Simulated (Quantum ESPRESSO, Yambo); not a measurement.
# Beyond one shot: BN (R3m), part 2 of 2

Wanted: G0W0 and self-consistent gaps of BN (R3m).

Quantum ESPRESSO 7.5 and Yambo 5.3.0; LDA and many-body steps on it, plane waves. Known limits of the many-body steps: not at the basis limit; coarse k mesh.

So far. Step 4 (G0W0): The gap on the mesh goes from 4.68 eV to 6.40 eV, a correction of +1.72 eV. Step 5 (evGW0, cycle 1): Against G0W0 in Yambo (4×4×4 mesh, 45 bands, screening to 129.3 eV, Godby-Needs plasmon pole), the gap moves by +0.197 eV.

## 6. evGW0, cycle 2

Level of this step: evGW0 on LDA, plane waves, norm-conserving pseudopotentials (Yambo).

The corrected levels of the last cycle go back in.

Contents of gw3.in:

```
HF_and_locXC
gw0
dyson
ppa
em1d
rim_cut
RandQpts= 1000000
RandGvec= 1 RL
EXXRLvcs= 72 Ry
VXCRLvcs= 288 Ry
Chimod= "HARTREE"
% BndsRnXp
 1 | 45 |
%
NGsBlkXp= 9.5 Ry
% LongDrXp
 1 | 1 | 1 |
%
% GbndRnge
 1 | 45 |
%
DysSolver= "n"
ExtendOut
PPAPntXp= 27.21138 eV
% QPkrange
 1 | 13 | 2 | 8 |
%
GfnQPdb= "E < ./gw2_fix/ndb.QP"
```

Launch:

```console
$ OMP_NUM_THREADS=1 mpirun -n 4 yambo -F gw3.in -J gw3,gw1_W -C gw3 > gw3.log
```

The program printed:

```text
 Yambo, version 5.3.0

 [02] CORE Variables Setup
 =========================

  [... cell, symmetries and grids as in the set-up ...]

  [02.05] Energies & Occupations
  ==============================

  [X] === General ===
  [X] Electronic Temperature                        :  0.000000  0.000000 [eV K]
  [X] Bosonic    Temperature                        :  0.000000  0.000000 [eV K]
  [X] Finite Temperature mode                       : no
  [X] El. density                                   :  0.43741E+24 [cm-3]
[...]
Sc bands terminator                              : no
   Sx RL components                                 :  1271

   QP @ state[ 1 ] K range                          :   1  13
   QP @ state[ 1 ] b range                          :   2   8
   GF energies kind                                 : Slater exchange(X)+Perdew & Wang(C)+ E < ./gw1/ndb.QP + @E Fit+ E < ./gw2_fix/ndb.QP + @E Fit
   GF WF`s kind                                     : Slater exchange(X)+Perdew & Wang(C)
   Xs energies kind                                 : Slater exchange(X)+Perdew & Wang(C)
   Xs WF`s kind                                     : Slater exchange(X)+Perdew & Wang(C)

 [13] Game Over & Game summary
```

This step gave:

```
quasiparticle gap on the mesh                         : 6.622 eV
gap of the density functional on the mesh             : 4.679 eV
k of the valence top                                  : 0, 0.25, -0.25
k of the conduction bottom                            : 0, -0.5, -0.5
least direct quasiparticle gap on the computed points : 7.426 eV
```

Against the cycle before, the gap moves by +0.024 eV.

The program's own table gives 6.899 eV, which is too large where the input levels are shifted: this version takes Σc at the unshifted level E₀, yet steps from the shifted one. The value above is the Newton step from E₀, E₀ + Z(Σc + Σx − Vxc), rebuilt from the printed columns.

## 7. evGW0, cycle 3

gw4.in, as its differences from gw3.in of step 6:

```diff
@@ -27,2 +27,2 @@
 %
-GfnQPdb= "E < ./gw2_fix/ndb.QP"
+GfnQPdb= "E < ./gw3_fix/ndb.QP"
```

Launch:

```console
$ OMP_NUM_THREADS=1 mpirun -n 4 yambo -F gw4.in -J gw4,gw1_W -C gw4 > gw4.log
```

The program printed:

```text
 Yambo, version 5.3.0

 [02] CORE Variables Setup
 =========================

  [... cell, symmetries and grids as in the set-up ...]

  [02.05] Energies & Occupations
  ==============================

  [X] === General ===
  [X] Electronic Temperature                        :  0.000000  0.000000 [eV K]
  [X] Bosonic    Temperature                        :  0.000000  0.000000 [eV K]
  [X] Finite Temperature mode                       : no
  [X] El. density                                   :  0.43741E+24 [cm-3]
[...]
Sc bands terminator                              : no
   Sx RL components                                 :  1271

   QP @ state[ 1 ] K range                          :   1  13
   QP @ state[ 1 ] b range                          :   2   8
   GF energies kind                                 : Slater exchange(X)+Perdew & Wang(C)+ E < ./gw1/ndb.QP + @E Fit+ E < ./gw2_fix/ndb.QP + @E Fit+ E < .
   GF WF`s kind                                     : Slater exchange(X)+Perdew & Wang(C)
   Xs energies kind                                 : Slater exchange(X)+Perdew & Wang(C)
   Xs WF`s kind                                     : Slater exchange(X)+Perdew & Wang(C)

 [13] Game Over & Game summary
```

Numbers from this step:

```yaml
quasiparticle_gap_on_the_mesh: 6.626 eV
gap_of_the_density_functional_on_the_mesh: 4.679 eV
k_of_the_valence_top: 0, 0.25, -0.25
k_of_the_conduction_bottom: 0, -0.5, -0.5
least_direct_quasiparticle_gap_on_the_computed_points: 7.429 eV
```

Against the cycle before, the gap moves by +0.003 eV.

The program's own table gives 6.905 eV, which is too large where the input levels are shifted: this version takes Σc at the unshifted level E₀, yet steps from the shifted one. The value above is the Newton step from E₀, E₀ + Z(Σc + Σx − Vxc), rebuilt from the printed columns.

## 8. evGW, cycle 1

This step: evGW on LDA, plane waves, norm-conserving pseudopotentials.

gw5.in, as its differences from gw4.in of step 7:

```diff
@@ -27,2 +27,3 @@
 %
-GfnQPdb= "E < ./gw3_fix/ndb.QP"
+GfnQPdb= "E < ./gw1/ndb.QP"
+XfnQPdb= "E < ./gw1/ndb.QP"
```

Launch:

```console
$ OMP_NUM_THREADS=1 mpirun -n 4 yambo -F gw5.in -J gw5 -C gw5 > gw5.log
```

The program printed:

```text
 Yambo, version 5.3.0

 [02] CORE Variables Setup
 =========================

  [... cell, symmetries and grids as in the set-up ...]

  [02.05] Energies & Occupations
  ==============================

  [X] === General ===
  [X] Electronic Temperature                        :  0.000000  0.000000 [eV K]
  [X] Bosonic    Temperature                        :  0.000000  0.000000 [eV K]
  [X] Finite Temperature mode                       : no
  [X] El. density                                   :  0.43741E+24 [cm-3]
[...]
Sc bands terminator                              : no
   Sx RL components                                 :  1271

   QP @ state[ 1 ] K range                          :   1  13
   QP @ state[ 1 ] b range                          :   2   8
   GF energies kind                                 : Slater exchange(X)+Perdew & Wang(C)+ E < ./gw1/ndb.QP + @E Fit
   GF WF`s kind                                     : Slater exchange(X)+Perdew & Wang(C)
   Xs energies kind                                 : Slater exchange(X)+Perdew & Wang(C)
   Xs WF`s kind                                     : Slater exchange(X)+Perdew & Wang(C)

 [15] Game Over & Game summary
```

Numbers from this step:

```yaml
quasiparticle_gap_on_the_mesh: 6.961 eV
gap_of_the_density_functional_on_the_mesh: 4.679 eV
k_of_the_valence_top: 0, 0.25, -0.25
k_of_the_conduction_bottom: 0, -0.5, -0.5
least_direct_quasiparticle_gap_on_the_computed_points: 7.764 eV
```

Against G0W0 in Yambo (4×4×4 mesh, 45 bands, screening to 129.3 eV, Godby-Needs plasmon pole), the gap moves by +0.559 eV.

The program's own table gives 7.185 eV, which is too large where the input levels are shifted: this version takes Σc at the unshifted level E₀, yet steps from the shifted one. The value above is the Newton step from E₀, E₀ + Z(Σc + Σx − Vxc), rebuilt from the printed columns.

## 9. evGW, cycle 2

gw6.in, as its differences from gw5.in of step 8:

```diff
@@ -27,3 +27,3 @@
 %
-GfnQPdb= "E < ./gw1/ndb.QP"
-XfnQPdb= "E < ./gw1/ndb.QP"
+GfnQPdb= "E < ./gw5_fix/ndb.QP"
+XfnQPdb= "E < ./gw5_fix/ndb.QP"
```

Launch:

```console
$ OMP_NUM_THREADS=1 mpirun -n 4 yambo -F gw6.in -J gw6 -C gw6 > gw6.log
```

The program printed:

```text
 Yambo, version 5.3.0

 [02] CORE Variables Setup
 =========================

  [... cell, symmetries and grids as in the set-up ...]

  [02.05] Energies & Occupations
  ==============================

  [X] === General ===
  [X] Electronic Temperature                        :  0.000000  0.000000 [eV K]
  [X] Bosonic    Temperature                        :  0.000000  0.000000 [eV K]
  [X] Finite Temperature mode                       : no
  [X] El. density                                   :  0.43741E+24 [cm-3]
[...]
Sc bands terminator                              : no
   Sx RL components                                 :  1271

   QP @ state[ 1 ] K range                          :   1  13
   QP @ state[ 1 ] b range                          :   2   8
   GF energies kind                                 : Slater exchange(X)+Perdew & Wang(C)+ E < ./gw1/ndb.QP + @E Fit+ E < ./gw5_fix/ndb.QP + @E Fit
   GF WF`s kind                                     : Slater exchange(X)+Perdew & Wang(C)
   Xs energies kind                                 : Slater exchange(X)+Perdew & Wang(C)
   Xs WF`s kind                                     : Slater exchange(X)+Perdew & Wang(C)

 [15] Game Over & Game summary
```

This step gave:

| Quantity | Value |
| --- | --- |
| quasiparticle gap on the mesh | 7.126 eV |
| gap of the density functional on the mesh | 4.679 eV |
| k of the valence top | 0, 0.25, -0.25 |
| k of the conduction bottom | 0, -0.5, -0.5 |
| least direct quasiparticle gap on the computed points | 7.943 eV |

Against the cycle before, the gap moves by +0.165 eV.

The program's own table gives 7.404 eV, which is too large where the input levels are shifted: this version takes Σc at the unshifted level E₀, yet steps from the shifted one. The value above is the Newton step from E₀, E₀ + Z(Σc + Σx − Vxc), rebuilt from the printed columns.

## 10. evGW, cycle 3

gw7.in, as its differences from gw6.in of step 9:

```diff
@@ -27,3 +27,3 @@
 %
-GfnQPdb= "E < ./gw5_fix/ndb.QP"
-XfnQPdb= "E < ./gw5_fix/ndb.QP"
+GfnQPdb= "E < ./gw6_fix/ndb.QP"
+XfnQPdb= "E < ./gw6_fix/ndb.QP"
```

Launch:

```console
$ OMP_NUM_THREADS=1 mpirun -n 4 yambo -F gw7.in -J gw7 -C gw7 > gw7.log
```

The program printed:

```text
 Yambo, version 5.3.0

 [02] CORE Variables Setup
 =========================

  [... cell, symmetries and grids as in the set-up ...]

  [02.05] Energies & Occupations
  ==============================

  [X] === General ===
  [X] Electronic Temperature                        :  0.000000  0.000000 [eV K]
  [X] Bosonic    Temperature                        :  0.000000  0.000000 [eV K]
  [X] Finite Temperature mode                       : no
  [X] El. density                                   :  0.43741E+24 [cm-3]
[...]
Sc bands terminator                              : no
   Sx RL components                                 :  1271

   QP @ state[ 1 ] K range                          :   1  13
   QP @ state[ 1 ] b range                          :   2   8
   GF energies kind                                 : Slater exchange(X)+Perdew & Wang(C)+ E < ./gw1/ndb.QP + @E Fit+ E < ./gw5_fix/ndb.QP + @E Fit+ E < .
   GF WF`s kind                                     : Slater exchange(X)+Perdew & Wang(C)
   Xs energies kind                                 : Slater exchange(X)+Perdew & Wang(C)
   Xs WF`s kind                                     : Slater exchange(X)+Perdew & Wang(C)

 [15] Game Over & Game summary
```

Numbers from this step:

```
quasiparticle gap on the mesh                         : 7.168 eV
gap of the density functional on the mesh             : 4.679 eV
k of the valence top                                  : 0, 0.25, -0.25
k of the conduction bottom                            : 0, -0.5, -0.5
least direct quasiparticle gap on the computed points : 7.988 eV
```

Against the cycle before, the gap moves by +0.042 eV.

The program's own table gives 7.461 eV, which is too large where the input levels are shifted: this version takes Σc at the unshifted level E₀, yet steps from the shifted one. The value above is the Newton step from E₀, E₀ + Z(Σc + Σx − Vxc), rebuilt from the printed columns.

## 11. evGW, cycle 4

gw8.in, as its differences from gw7.in of step 10:

```diff
@@ -27,3 +27,3 @@
 %
-GfnQPdb= "E < ./gw6_fix/ndb.QP"
-XfnQPdb= "E < ./gw6_fix/ndb.QP"
+GfnQPdb= "E < ./gw7_fix/ndb.QP"
+XfnQPdb= "E < ./gw7_fix/ndb.QP"
```

Launch:

```console
$ OMP_NUM_THREADS=1 mpirun -n 4 yambo -F gw8.in -J gw8 -C gw8 > gw8.log
```

The program printed:

```text
 Yambo, version 5.3.0

 [02] CORE Variables Setup
 =========================

  [... cell, symmetries and grids as in the set-up ...]

  [02.05] Energies & Occupations
  ==============================

  [X] === General ===
  [X] Electronic Temperature                        :  0.000000  0.000000 [eV K]
  [X] Bosonic    Temperature                        :  0.000000  0.000000 [eV K]
  [X] Finite Temperature mode                       : no
  [X] El. density                                   :  0.43741E+24 [cm-3]
[...]
Sc bands terminator                              : no
   Sx RL components                                 :  1271

   QP @ state[ 1 ] K range                          :   1  13
   QP @ state[ 1 ] b range                          :   2   8
   GF energies kind                                 : Slater exchange(X)+Perdew & Wang(C)+ E < ./gw1/ndb.QP + @E Fit+ E < ./gw5_fix/ndb.QP + @E Fit+ E < .
   GF WF`s kind                                     : Slater exchange(X)+Perdew & Wang(C)
   Xs energies kind                                 : Slater exchange(X)+Perdew & Wang(C)
   Xs WF`s kind                                     : Slater exchange(X)+Perdew & Wang(C)

 [15] Game Over & Game summary
```

Numbers from this step:

* quasiparticle gap on the mesh: 7.180 eV
* gap of the density functional on the mesh: 4.679 eV
* k of the valence top: 0, 0.25, -0.25
* k of the conduction bottom: 0, -0.5, -0.5
* least direct quasiparticle gap on the computed points: 8.000 eV

Against the cycle before, the gap moves by +0.011 eV.

The program's own table gives 7.476 eV, which is too large where the input levels are shifted: this version takes Σc at the unshifted level E₀, yet steps from the shifted one. The value above is the Newton step from E₀, E₀ + Z(Σc + Σx − Vxc), rebuilt from the printed columns.

## 12. evGW, cycle 5

gw9.in, as its differences from gw8.in of step 11:

```diff
@@ -27,3 +27,3 @@
 %
-GfnQPdb= "E < ./gw7_fix/ndb.QP"
-XfnQPdb= "E < ./gw7_fix/ndb.QP"
+GfnQPdb= "E < ./gw8_fix/ndb.QP"
+XfnQPdb= "E < ./gw8_fix/ndb.QP"
```

Launch:

```console
$ OMP_NUM_THREADS=1 mpirun -n 4 yambo -F gw9.in -J gw9 -C gw9 > gw9.log
```

The program printed:

```text
 Yambo, version 5.3.0

 [02] CORE Variables Setup
 =========================

  [... cell, symmetries and grids as in the set-up ...]

  [02.05] Energies & Occupations
  ==============================

  [X] === General ===
  [X] Electronic Temperature                        :  0.000000  0.000000 [eV K]
  [X] Bosonic    Temperature                        :  0.000000  0.000000 [eV K]
  [X] Finite Temperature mode                       : no
  [X] El. density                                   :  0.43741E+24 [cm-3]
[...]
Sc bands terminator                              : no
   Sx RL components                                 :  1271

   QP @ state[ 1 ] K range                          :   1  13
   QP @ state[ 1 ] b range                          :   2   8
   GF energies kind                                 : Slater exchange(X)+Perdew & Wang(C)+ E < ./gw1/ndb.QP + @E Fit+ E < ./gw5_fix/ndb.QP + @E Fit+ E < .
   GF WF`s kind                                     : Slater exchange(X)+Perdew & Wang(C)
   Xs energies kind                                 : Slater exchange(X)+Perdew & Wang(C)
   Xs WF`s kind                                     : Slater exchange(X)+Perdew & Wang(C)

 [15] Game Over & Game summary
```

This step gave:

- quasiparticle gap on the mesh: 7.183 eV
- gap of the density functional on the mesh: 4.679 eV
- k of the valence top: 0, 0.25, -0.25
- k of the conduction bottom: 0, -0.5, -0.5
- least direct quasiparticle gap on the computed points: 8.004 eV

Against the cycle before, the gap moves by +0.004 eV.

The program's own table gives 7.481 eV, which is too large where the input levels are shifted: this version takes Σc at the unshifted level E₀, yet steps from the shifted one. The value above is the Newton step from E₀, E₀ + Z(Σc + Σx − Vxc), rebuilt from the printed columns.

## 13. Side by side

| run | mesh | bands | screening cutoff (eV) | DFT gap (eV) | gap on the mesh (eV) | direct (eV) |
| --- | --- | --- | --- | --- | --- | --- |
| G0W0 | 4×4×4 | 45 | 129.3 | 4.679 | 6.402 | 7.187 |
| evGW0, cycle 1 | 4×4×4 | 45 | 129.3 | 4.679 | 6.598 | 7.400 |
| evGW0, cycle 2 | 4×4×4 | 45 | 129.3 | 4.679 | 6.622 | 7.426 |
| evGW0, cycle 3 | 4×4×4 | 45 | 129.3 | 4.679 | 6.626 | 7.429 |
| evGW, cycle 1 | 4×4×4 | 45 | 129.3 | 4.679 | 6.961 | 7.764 |
| evGW, cycle 2 | 4×4×4 | 45 | 129.3 | 4.679 | 7.126 | 7.943 |
| evGW, cycle 3 | 4×4×4 | 45 | 129.3 | 4.679 | 7.168 | 7.988 |
| evGW, cycle 4 | 4×4×4 | 45 | 129.3 | 4.679 | 7.180 | 8.000 |
| evGW, cycle 5 | 4×4×4 | 45 | 129.3 | 4.679 | 7.183 | 8.004 |

## 14. What came out

| Property | Result |
| --- | --- |
| G0W0 | 6.402 eV |
| evGW0, cycle 1 | 6.598 eV |
| evGW0, cycle 2 | 6.622 eV |
| evGW0, cycle 3 | 6.626 eV |
| evGW, cycle 1 | 6.961 eV |
| evGW, cycle 2 | 7.126 eV |
| evGW, cycle 3 | 7.168 eV |
| evGW, cycle 4 | 7.180 eV |
| evGW, cycle 5 | 7.183 eV |
| known limits | not at the basis limit; coarse k mesh |

evGW0 ends at 6.63 eV, +0.22 eV from G0W0, after 3 cycles; the last moved the gap by 0.003 eV. evGW ends at 7.18 eV, +0.78 eV from G0W0, after 5 cycles; the last moved the gap by 0.004 eV. Bands and cutoff are finite, so the gap is not at the basis limit. The miss can reach some tenths of an eV and take either sign; the mesh is an error of its own. A denser mesh or path gives a starting gap of 4.08 eV: the GW mesh misses a band edge, so its gaps are not the fundamental one. The 4×4×4 mesh is coarse for this cell, which bears on the long-range parts of exchange and screening.

[Paths, hosts, dates, memory and timing lines, banners, echoed tables and standing remarks are left out of the program output.]

[Logs are printed without paths, hosts, clocks, repeated set-up lines and the standing remarks that a program may print on its own settings, such as how far it seeks lower states.]

[Runs of the session that timed out or met a known fault of the program may be left out.]

[Hosts, paths, dates, database ids (printed as entryN), source tags and the programs' standing remarks are cut or masked in the printed files.]
